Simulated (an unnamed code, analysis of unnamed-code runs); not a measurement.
# Ca_Al in AlN (P6_3mc), charge +1

One charge state (+1) of a substitutional impurity in AlN (P6_3mc), run in a cell of 72 host atoms with 1 Al taken out and 1 Ca put in.

Calculated with the unnamed code; plane-wave PAW DFT, PBE; relaxation and single points of a defect supercell at fixed charge in a uniform background.

**1. The structure**

The cell holds 72 atoms: 35 Al, 36 N and 1 Ca. Its edges and angles: a = 9.389 Å, b = 9.389 Å, c = 10.035 Å, α = 90.0°, β = 90.0°, γ = 120.0°. It derives from AlN (space group P6_3mc). Nearest the centre at fractional (0.444, 0.556, 0.500): Ca34 at 0.00 Å, N11 at 1.90 Å, N43 at 1.90 Å, N35 at 1.90 Å, N40 at 1.91 Å, Al13 at 3.09 Å, Al9 at 3.09 Å, Al41 at 3.09 Å. The cell carries charge +1.

Coordinates:

```xyz
72
Lattice="9.3893 0.0000 0.0000 -4.6946 8.1313 0.0000 0.0000 0.0000 10.0348" Properties=species:S:1:pos:R:3 pbc="T T T"
Al    1.5649    0.9035    2.5049
Al    0.0000    1.8070    5.0136
N     1.5649    0.9035    4.4192
N     0.0000    1.8070    1.9104
Al    1.5649    0.9035    7.5223
Al    0.0000    1.8070   10.0310
N     1.5649    0.9035    9.4366
N     0.0000    1.8070    6.9279
Al    0.0000    3.6139    2.5049
Al   -1.5649    4.5174    5.0136
N     0.0000    3.6139    4.4192
N    -1.5649    4.5174    1.9104
Al    0.0000    3.6139    7.5223
Al   -1.5649    4.5174   10.0310
N     0.0000    3.6139    9.4366
N    -1.5649    4.5174    6.9279
Al   -1.5649    6.3244    2.5049
Al   -3.1298    7.2279    5.0136
N    -1.5649    6.3244    4.4192
N    -3.1298    7.2279    1.9104
Al   -1.5649    6.3244    7.5223
Al   -3.1298    7.2279   10.0310
N    -1.5649    6.3244    9.4366
N    -3.1298    7.2279    6.9279
Al    4.6946    0.9035    2.5049
Al    3.1298    1.8070    5.0136
N     4.6946    0.9035    4.4192
N     3.1298    1.8070    1.9104
Al    4.6946    0.9035    7.5223
Al    3.1298    1.8070   10.0310
N     4.6946    0.9035    9.4366
N     3.1298    1.8070    6.9279
Al    3.1298    3.6139    2.5049
Ca    1.5649    4.5174    5.0136
N     3.1298    3.6139    4.4192
N     1.5649    4.5174    1.9104
Al    3.1298    3.6139    7.5223
Al    1.5649    4.5174   10.0310
N     3.1298    3.6139    9.4366
N     1.5649    4.5174    6.9279
Al    1.5649    6.3244    2.5049
Al    0.0000    7.2279    5.0136
N     1.5649    6.3244    4.4192
N     0.0000    7.2279    1.9104
Al    1.5649    6.3244    7.5223
Al    0.0000    7.2279   10.0310
N     1.5649    6.3244    9.4366
N     0.0000    7.2279    6.9279
Al    7.8244    0.9035    2.5049
Al    6.2595    1.8070    5.0136
N     7.8244    0.9035    4.4192
N     6.2595    1.8070    1.9104
Al    7.8244    0.9035    7.5223
Al    6.2595    1.8070   10.0310
N     7.8244    0.9035    9.4366
N     6.2595    1.8070    6.9279
Al    6.2595    3.6139    2.5049
Al    4.6946    4.5174    5.0136
N     6.2595    3.6139    4.4192
N     4.6946    4.5174    1.9104
Al    6.2595    3.6139    7.5223
Al    4.6946    4.5174   10.0310
N     6.2595    3.6139    9.4366
N     4.6946    4.5174    6.9279
Al    4.6946    6.3244    2.5049
Al    3.1298    7.2279    5.0136
N     4.6946    6.3244    4.4192
N     3.1298    7.2279    1.9104
Al    4.6946    6.3244    7.5223
Al    3.1298    7.2279   10.0310
N     4.6946    6.3244    9.4366
N     3.1298    7.2279    6.9279
```

Known beforehand: the electronic dielectric constant, (4.49, 4.49, 4.72), and the static one, (8.15, 8.15, 9.65), computed on the host (DFPT, PBEsol, on the r2SCAN cell), and a cell off the functional's own equilibrium shifts the ionic part.

The cell's shortest repeat is 9.4 Å.

**2. Relaxing the atoms, PBE**

Random displacements of about 0.05 Å break the site symmetry at the start, so that the relaxation can reach a distorted minimum if there is one. Forces are taken at the zone centre alone. The cell holds 1 electron fewer than the neutral one, with a uniform background that keeps it neutral on the whole.

File qp1.relax_smeared/input.yaml:

```yaml
crystal:
  lattice:
    - [3.12975696, 3.0e-08, 0.0]
    - [-1.5648785, 2.71044902, 0.0]
    - [0.0, 0.0, 5.0174033]
  atoms:
    - { symbol: Al, position: [0.66666667, 0.33333333, 0.49923537] }
    - { symbol: Al, position: [0.33333333, 0.66666667, 0.99923537] }
    - { symbol: "N", position: [0.66666667, 0.33333333, 0.88076463] }
    - { symbol: "N", position: [0.33333333, 0.66666667, 0.38076463] }
  supercell: [3, 3, 2]
  defects: [{ substitution: { at: 33, symbol: Ca } }]
total_charge: 1
basis:
  ecutwfc: 420
  xc_grid: 2
hamiltonian:
  xc: pbe
  pseudopotentials: { kind: paw, paw: { folder: soft_1 } }
kpoints:
  mp_grid: { grid: [1, 1, 1] }
scf:
  occupations: { method: fermi_dirac, width: 0.01 }
  max_iter: 60
output:
  forces: true
  charged_corrections: { epsilon: [4.49, 4.49, 4.72], static_epsilon: [8.15, 8.15, 9.65] }
relax:
  f_tol: 0.01
  max_steps: 80
  random_displacement: { amplitude: 0.05, seed: 9861 }
checkpoint:
  write: "../qp1.relax_smeared.run"
  compress: false
  write_wavefunctions: true
  write_every: 100000
```

On the command line:

```
> dft run input.yaml --threads 4 --pin off --max-ram 7536MiB --backend cpu --events-out ev --progress --plain --runs-dir out
```

Numbers of over 12 decimals in the logs are rounded to 6 here.

What it wrote:

```text
[... repeated set-up lines and file paths are left out, and long positions are rounded to six places ...]
Engine: dft, aarch64-unknown-linux-gnu
Pseudopotentials: kind: paw
Pseudopotential: Al, paw, valence charge 3, recommended cutoff 420 eV (normal), soft_1/Al.paw
Pseudopotential: N, paw, valence charge 5, recommended cutoff 420 eV (normal), soft_1/N.paw
Pseudopotential: Ca, paw, valence charge 10, recommended cutoff 420 eV (normal), soft_1/Ca.paw
Functional definition: PBE
  parameter kappa = 0.804
  parameter beta = 0.066725
  exchange = pbe_x(kappa = kappa, mu = beta*pi^2/3)
  correlation = pbe_c(beta = beta)
Crystal: 72 atoms, lattice volume = 766.132 Å³
Basis set: ecut = 420 eV, 14913 PW (Γ), exchange–correlation on 128×128×144 points (8 copies of the dense FFT grid, shifted against one another)
Bands: 219, of which v1, the nominal top of the filled ones, is band 147 counted from 1 (146 counted from 0)
Symmetry: 1 space group operations
k-points: 1
Non-local potential: Al, projectors of the file, l = 0: 2, l = 1: 2, l = 2: 1
Non-local potential: N, projectors of the file, l = 0: 2, l = 1: 2, l = 2: 1
Non-local potential: Ca, projectors of the file, l = 0: 3, l = 1: 2, l = 2: 2
PAW form: soft (Blöchl's): semilocal exchange-correlation on the pseudo side does not see the compensation charge
PAW one-centre angular grid: Al, 110 points (default); XC on 64 Gauss nodes
PAW one-centre angular grid: N, 110 points (default); XC on 64 Gauss nodes
PAW one-centre angular grid: Ca, 110 points (default); XC on 64 Gauss nodes
Initial density: superposition of atomic densities (chi_scale 0.1, normalization cell, long waves kept (reshape's long-wave potential 0.31 eV rms))
Initial wavefunctions: pseudopotential atomic-orbital guess
Functional: x = pbe(κ = 0.804, μ = 0.219515), c = pbe(β = 0.066725)
SCF iter   1: F=—  HF=-34610.384409 eV  |F-HF|=—  |Δ(HF+E_count)|=         —  Δρ=1.40e-1  dr2=2.09e2  ethr=3.10e-3  ⟨swp⟩=10.0  Hψ=1068  notcnv=0  defer=48
preconditioner: auto → Resta (q_TF=auto, 2.326 Å⁻¹)  ε∞=3.8  [insulator: Δε(μ)=0.064 eV  Ē_g=13.596 eV  σ=0.010 eV  W_gap=0.92  n_scr=162 (ndim 8)  ℏωp=22.7 eV  f_vac=0.000  D(μ)=16.72/eV (n_scr^D=84)  ε∞_Penn≈3.8]
SCF iter   2: F=—  HF=-34557.134155 eV  |F-HF|=—  |Δ(HF+E_count)|=    5.33e1  Δρ=5.55e-2  dr2=3.69e1  ethr=3.10e-3  ⟨swp⟩=3.0  Hψ=416  notcnv=0  defer=63
SCF iter   3: F=—  HF=-34547.972676 eV  |F-HF|=—  |Δ(HF+E_count)|=    9.16e0  Δρ=2.75e-2  dr2=6.24e0  ethr=3.10e-3  ⟨swp⟩=4.0  Hψ=577  notcnv=0  defer=64
SCF iter   4: F=—  HF=-34547.906586 eV  |F-HF|=—  |Δ(HF+E_count)|=   6.61e-2  Δρ=1.51e-2  dr2=3.04e0  ethr=2.12e-3  ⟨swp⟩=2.0  Hψ=168  notcnv=0  defer=64
SCF iter   5: F=—  HF=-34547.755203 eV  |F-HF|=—  |Δ(HF+E_count)|=   1.51e-1  Δρ=2.01e-2  dr2=4.79e0  ethr=1.03e-3  ⟨swp⟩=2.0  Hψ=258  notcnv=0  defer=64
SCF iter   6: F=—  HF=-34547.699817 eV  |F-HF|=—  |Δ(HF+E_count)|=   5.54e-2  Δρ=1.50e-2  dr2=2.82e0  ethr=1.03e-3  ⟨swp⟩=1.0  Hψ=155  notcnv=0  defer=64
SCF iter   7: F=—  HF=-34547.618952 eV  |F-HF|=—  |Δ(HF+E_count)|=   8.09e-2  Δρ=7.33e-3  dr2=7.69e-1  ethr=9.59e-4  ⟨swp⟩=1.0  Hψ=155  notcnv=0  defer=64
SCF iter   8: F=—  HF=-34547.613540 eV  |F-HF|=—  |Δ(HF+E_count)|=   5.41e-3  Δρ=5.63e-3  dr2=3.37e-1  ethr=2.61e-4  ⟨swp⟩=1.0  Hψ=155  notcnv=0  defer=64
SCF iter   9: F=—  HF=-34547.610175 eV  |F-HF|=—  |Δ(HF+E_count)|=   3.37e-3  Δρ=4.35e-3  dr2=3.22e-1  ethr=1.15e-4  ⟨swp⟩=2.0  Hψ=156  notcnv=0  defer=64
SCF iter  10: F=—  HF=-34547.606318 eV  |F-HF|=—  |Δ(HF+E_count)|=   3.86e-3  Δρ=2.55e-3  dr2=1.06e-1  ethr=1.10e-4  ⟨swp⟩=1.0  Hψ=155  notcnv=0  defer=64
SCF iter  11: F=—  HF=-34547.608143 eV  |F-HF|=—  |Δ(HF+E_count)|=   1.82e-3  Δρ=3.92e-3  dr2=2.16e-1  ethr=3.62e-5  ⟨swp⟩=1.0  Hψ=155  notcnv=0  defer=64
SCF iter  12: F=—  HF=-34547.604690 eV  |F-HF|=—  |Δ(HF+E_count)|=   3.45e-3  Δρ=5.09e-4  dr2=4.11e-3  ethr=3.62e-5  ⟨swp⟩=1.0  Hψ=155  notcnv=0  defer=64
SCF iter  13: F=—  HF=-34547.604714 eV  |F-HF|=—  |Δ(HF+E_count)|=   2.41e-5  Δρ=8.81e-4  dr2=1.12e-2  ethr=1.40e-6  ⟨swp⟩=1.0  Hψ=155  notcnv=0  defer=64
SCF iter  14: F=—  HF=-34547.604531 eV  |F-HF|=—  |Δ(HF+E_count)|=   1.82e-4  Δρ=1.52e-4  dr2=3.53e-4  ethr=1.40e-6  ⟨swp⟩=1.0  Hψ=155  notcnv=0  defer=64
SCF iter  15: F=—  HF=-34547.604891 eV  |F-HF|=—  |Δ(HF+E_count)|=   3.59e-4  Δρ=1.18e-4  dr2=2.40e-4  ethr=1.20e-7  ⟨swp⟩=1.0  Hψ=219  notcnv=0  defer=64
SCF iter  16: F=—  HF=-34547.604887 eV  |F-HF|=—  |Δ(HF+E_count)|=   3.72e-6  Δρ=2.81e-5  dr2=1.13e-5  ethr=8.15e-8  ⟨swp⟩=1.0  Hψ=155  notcnv=0  defer=64
SCF iter  17: F=-34547.604885 eV  HF=-34547.604887 eV  |F-HF|=1.95e-6  |Δ(HF+E_count)|=   2.17e-8  Δρ=1.20e-5  dr2=2.17e-6  ethr=8.50e-10  ⟨swp⟩=2.0  Hψ=526  notcnv=0
SCF 1 converged in 17 iterations: F = -34547.604885 eV  dr2 = 2.17e-6
  greatest PAW one-centre occupation: 0.996 electrons in one spin orbital (limit 2), on the Ca atom at site 33 (counted from 0), in its partial waves of l = 0
relax step   1: F+E_penalty+E_count = -34547.60488505 eV  Δ(F+E_penalty+E_count) = +0.000e0 eV  max|allowed force component| = 7.227e0 eV/Å  Δτ_max = 0.0000 Å  (17 SCF iters, dr2 threshold 2.50e-6 eV, accepted)
[... the SCF cycles and remarks between the steps are left out from here to the last step ...]
relax step   2: F+E_penalty+E_count = -34551.38122327 eV  Δ(F+E_penalty+E_count) = -3.776e0 eV  max|allowed force component| = 2.984e0 eV/Å  Δτ_max = 0.1837 Å  (13 SCF iters, dr2 threshold 1.00e-4 eV, accepted)
relax step   3: F+E_penalty+E_count = -34552.50768614 eV  Δ(F+E_penalty+E_count) = -1.126e0 eV  max|allowed force component| = 3.136e-1 eV/Å  Δτ_max = 0.2000 Å  (11 SCF iters, dr2 threshold 1.00e-4 eV, accepted)
relax step   4: F+E_penalty+E_count = -34552.51213993 eV  Δ(F+E_penalty+E_count) = -4.454e-3 eV  max|allowed force component| = 3.304e-1 eV/Å  Δτ_max = 0.0884 Å  (14 SCF iters, dr2 threshold 6.15e-6 eV, accepted)
relax step   5: F+E_penalty+E_count = -34552.53733331 eV  Δ(F+E_penalty+E_count) = -2.519e-2 eV  max|allowed force component| = 3.083e-2 eV/Å  Δτ_max = 0.0270 Å  (10 SCF iters, dr2 threshold 6.82e-6 eV, accepted)
relax step   6: F+E_penalty+E_count = -34552.53797491 eV  Δ(F+E_penalty+E_count) = -6.416e-4 eV  max|allowed force component| = 2.598e-2 eV/Å  Δτ_max = 0.0127 Å  (14 SCF iters, accepted)
SCF iter   1: F=—  HF=-34552.540542 eV  |F-HF|=—  |Δ(HF+E_count)|=         —  Δρ=4.11e-3  dr2=2.21e-1  ethr=6.86e-4  ⟨swp⟩=4.0  Hψ=461  notcnv=0  defer=6
SCF iter   2: F=—  HF=-34552.542514 eV  |F-HF|=—  |Δ(HF+E_count)|=   1.97e-3  Δρ=4.71e-3  dr2=2.30e-1  ethr=7.52e-5  ⟨swp⟩=1.0  Hψ=252  notcnv=0  defer=43
SCF iter   3: F=—  HF=-34552.538456 eV  |F-HF|=—  |Δ(HF+E_count)|=   4.06e-3  Δρ=1.36e-3  dr2=1.46e-2  ethr=7.52e-5  ⟨swp⟩=1.0  Hψ=154  notcnv=0  defer=43
SCF iter   4: F=—  HF=-34552.538866 eV  |F-HF|=—  |Δ(HF+E_count)|=   4.10e-4  Δρ=2.41e-3  dr2=8.54e-2  ethr=4.96e-6  ⟨swp⟩=2.0  Hψ=158  notcnv=0  defer=64
SCF iter   5: F=—  HF=-34552.538145 eV  |F-HF|=—  |Δ(HF+E_count)|=   7.21e-4  Δρ=1.32e-3  dr2=2.73e-2  ethr=4.96e-6  ⟨swp⟩=1.0  Hψ=154  notcnv=0  defer=64
SCF iter   6: F=—  HF=-34552.537940 eV  |F-HF|=—  |Δ(HF+E_count)|=   2.05e-4  Δρ=5.32e-4  dr2=5.22e-3  ethr=4.96e-6  ⟨swp⟩=1.0  Hψ=154  notcnv=0  defer=64
SCF iter   7: F=—  HF=-34552.537859 eV  |F-HF|=—  |Δ(HF+E_count)|=   8.13e-5  Δρ=2.82e-4  dr2=1.39e-3  ethr=1.77e-6  ⟨swp⟩=1.0  Hψ=154  notcnv=0  defer=64
SCF iter   8: F=—  HF=-34552.537815 eV  |F-HF|=—  |Δ(HF+E_count)|=   4.38e-5  Δρ=1.15e-4  dr2=1.96e-4  ethr=4.72e-7  ⟨swp⟩=1.0  Hψ=154  notcnv=0  defer=64
SCF iter   9: F=—  HF=-34552.537820 eV  |F-HF|=—  |Δ(HF+E_count)|=   5.39e-6  Δρ=1.04e-4  dr2=1.38e-4  ethr=6.68e-8  ⟨swp⟩=1.0  Hψ=154  notcnv=0  defer=64
SCF iter  10: F=—  HF=-34552.537813 eV  |F-HF|=—  |Δ(HF+E_count)|=   7.80e-6  Δρ=5.76e-5  dr2=4.82e-5  ethr=4.68e-8  ⟨swp⟩=1.0  Hψ=154  notcnv=0  defer=64
SCF iter  11: F=—  HF=-34552.538307 eV  |F-HF|=—  |Δ(HF+E_count)|=   4.94e-4  Δρ=1.39e-5  dr2=1.41e-6  ethr=1.64e-8  ⟨swp⟩=2.0  Hψ=299  notcnv=0  defer=64
SCF iter  12: F=—  HF=-34552.538307 eV  |F-HF|=—  |Δ(HF+E_count)|=   4.39e-8  Δρ=1.90e-5  dr2=6.08e-6  ethr=4.79e-10  ⟨swp⟩=2.0  Hψ=299  notcnv=0  defer=64
SCF iter  13: F=—  HF=-34552.538307 eV  |F-HF|=—  |Δ(HF+E_count)|=   6.72e-8  Δρ=3.75e-6  dr2=1.60e-7  ethr=4.79e-10  ⟨swp⟩=1.0  Hψ=154  notcnv=0  defer=64
SCF iter  14: F=—  HF=-34552.538307 eV  |F-HF|=—  |Δ(HF+E_count)|=  6.62e-10  Δρ=7.98e-6  dr2=1.15e-6  ethr=3.40e-11  ⟨swp⟩=3.0  Hψ=517  notcnv=0  recentre
SCF iter  15: F=-34552.538307 eV  HF=-34552.538307 eV  |F-HF|=3.11e-8  |Δ(HF+E_count)|=   1.30e-8  Δρ=1.49e-6  dr2=3.37e-8  ethr=3.40e-11  ⟨swp⟩=2.0  Hψ=383  notcnv=0
SCF 7 converged in 15 iterations: F = -34552.538307 eV  dr2 = 3.37e-8
relax step   7: F+E_penalty+E_count = -34552.53830699 eV  Δ(F+E_penalty+E_count) = -3.321e-4 eV  max|allowed force component| = 6.860e-3 eV/Å  Δτ_max = 0.0077 Å  (15 SCF iters, accepted)
NSCF: frozen V_eff on 1 k-points
the band table was solved once a step of the walk had ended and its energy, with any forces and stress, was formed, with the checks that follow a solve (1054 applications of the Hamiltonian). They found nothing against the state; [...]
SCF converged after 15 iterations
Free energy (F): -34552.538307 eV
Harris-Foulkes:  -34552.538307 eV  (|F-HF|=3.11e-8)
Internal energy: -34552.500474 eV  (E = F + TS)
E sigma→0 (E₀):  -34552.519391 eV
Entropy (-TS):   -0.037833 eV (-0.525 meV/atom)
Fermi energy:    7.159165 eV
--- Per-component energies (eV) ---
  E_band       = 415.017646
  E_kinetic    = 5856.018247
  E_local      = -8374.607231  (includes V_loc(G=0)·N_el)
  E_nonlocal   = 1679.353638
  E_hartree    = 3075.751069
  E_xc         = -3642.750637
  E_vxc        = -3963.987902  (∫ρ·V_xc dr)
  E_paw        = -21916.368608  (= ΣΔE_a)
  E_vpaw       = -933.292011  (= ΣTr[D̂ρ^β])
  E_aug_tail   = 0.031239  (compensation charges beyond the density's cutoff)
  E_ewald      = -11229.928191
  E_smearing   = -0.037833  (= −TS)
  E_closure    = 0.000000  (closes the sum)
  E_deformation_potential = 17.095099  (in the stress; not in F)
  Σ components = -34552.538307   (vs F -34552.538307, Δ=0.00e0)
--- Forces (eV/Å), atoms counted from 1 ---
  atom   1  Al     0.00074897     0.00221244     0.00040946
  atom   2  Al     0.00180404     0.00105595     0.00234991
  [... 6 atoms left out ...]
  atom   9  Al     0.00010951    -0.00100509     0.00195887
  [... 1 atom left out ...]
  atom  11  N     -0.00353108     0.00168387    -0.00280698
  [... 1 atom left out ...]
  atom  13  Al     0.00058956     0.00051848     0.00387731
  [... 19 atoms left out ...]
  atom  33  Al     0.00106107    -0.00060589     0.00193248
  atom  34  Ca     0.00036972    -0.00047849     0.00685986
  atom  35  N      0.00253314    -0.00189046    -0.00230496
  [... 4 atoms left out ...]
  atom  40  N      0.00182719     0.00053619    -0.00490257
  atom  41  Al     0.00073028    -0.00095209    -0.00034386
  [... 1 atom left out ...]
  atom  43  N     -0.00025165     0.00167631    -0.00021606
  [... 1 atom left out ...]
  atom  45  Al     0.00068288    -0.00166992     0.00237791
  [... 27 atoms left out ...]
  max |Σ_I F_I| component: 8.63e-5 eV/Å
--- Charged-cell corrections in eV (Makov–Payne, q = +1.000 e, ε = [8.150, 8.150, 9.650]) ---
  F (periodic)     = -34552.538307  (uncorrected; the corrections below are reported, never added to it)
  E_corr1          = +0.260789  (monopole, q²α_M/2ε̄L, of the cell on which ε is isotropic)
  F Makov-Payne    = -34552.277518  (F + E_corr1; no measured alignment; for a localised charge, not one spread in a band: unchecked)
  no potential alignment in this run, which stands beside a crystal: run the host's input off dft write-host-input, and read the two finished runs by dft place-levels (neither reads a slab, a wire or a sheet, whose cell leaves a vacuum)
--- Band table (eV) ---
  k-point 0: bands = ["-30.4653", "-11.8654", "-11.8640", "-11.7439", [... 211 left out ...] "17.2421", "17.5026", "17.5071", "17.5814"]
--- Relaxed structure (7 steps of the walk, 7 accepted, 0 SCFs on fresh bases) ---
  F+E_penalty+E_count = -34552.53830699 eV   max|allowed force component| = 6.860e-3 eV/Å
  atoms:
    - { symbol: Al, position: [0.222097, 0.111045, 0.248719] }
    - { symbol: Al, position: [0.106855, 0.217966, 0.500939] }
    [... 6 atoms left out ...]
    - { symbol: Al, position: [0.215331, 0.441354, 0.243114] }
    [... 1 atom left out ...]
    - { symbol: N, position: [0.185480, 0.426218, 0.429996] }
    [... 1 atom left out ...]
    - { symbol: Al, position: [0.219930, 0.443654, 0.755907] }
    [... 19 atoms left out ...]
    - { symbol: Al, position: [0.559114, 0.441444, 0.243192] }
    - { symbol: Ca, position: [0.444590, 0.556427, 0.491201] }
    - { symbol: N, position: [0.573830, 0.426525, 0.430057] }
    [... 4 atoms left out ...]
    - { symbol: N, position: [0.444553, 0.556051, 0.719909] }
    - { symbol: Al, position: [0.559305, 0.785446, 0.243026] }
    [... 1 atom left out ...]
    - { symbol: N, position: [0.574422, 0.815506, 0.429915] }
    [... 1 atom left out ...]
    - { symbol: Al, position: [0.556908, 0.780669, 0.755986] }
    [... 27 atoms left out ...]
```

Elapsed: 39 s, on 4 threads of Arm Neoverse V1, shared host; peak memory 0.86 GiB; 2.4 min of CPU time.

The steps of the relaxation:

| step | energy less that of the first step (eV) | largest force component (eV/Å) |
| --- | --- | --- |
| 1 | 0.0000 | 7.2272 |
| 2 | -3.7763 | 2.9844 |
| 3 | -4.9028 | 0.3136 |
| 4 | -4.9073 | 0.3304 |
| 5 | -4.9324 | 0.0308 |
| 6 | -4.9331 | 0.0260 |
| 7 | -4.9334 | 0.0069 |

The atoms that moved most (Å, from the sites as typed, ahead of the random displacement, the mean shift of all atoms taken out):

| atom | dx | dy | dz | length |
| --- | --- | --- | --- | --- |
| N43 | 0.001 | 0.303 | -0.107 | 0.322 |
| N11 | -0.258 | -0.152 | -0.106 | 0.318 |
| N35 | 0.257 | -0.149 | -0.106 | 0.315 |
| N40 | 0.000 | 0.000 | 0.294 | 0.294 |
| Al41 | 0.000 | 0.059 | -0.068 | 0.090 |
| Al9 | -0.049 | -0.029 | -0.067 | 0.088 |
| Al33 | 0.048 | -0.028 | -0.067 | 0.087 |
| Ca34 | -0.002 | 0.003 | -0.087 | 0.087 |

The largest force component ends at 0.0069 eV/Å, within the tolerance of 0.01 eV/Å. The energy fell by 4.93 eV, counted from the randomly displaced start.

Neighbours of Ca34 at the end:

| atom | distance (Å) |
| --- | --- |
| N43 | 2.195 |
| N11 | 2.195 |
| N35 | 2.195 |
| N40 | 2.295 |
| N36 | 2.944 |
| Al41 | 3.110 |
| Al9 | 3.110 |
| Al33 | 3.111 |
| Al42 | 3.171 |

[end of part 1 of 2]

[Logs are printed without paths, hosts, clocks, repeated set-up lines and the standing remarks that a program may print on its own settings, such as how far it seeks lower states.]

[Hosts, paths, dates, database ids (printed as entryN), source tags and the programs' standing remarks are cut or masked in the printed files.]

[A defect's name tells the site on which it was built; relaxed atoms can leave that site.]

[For some hosts the program warned that the k-mesh of the response run may be too coarse for force constants and the static dielectric constant; such warnings are not shown here.]
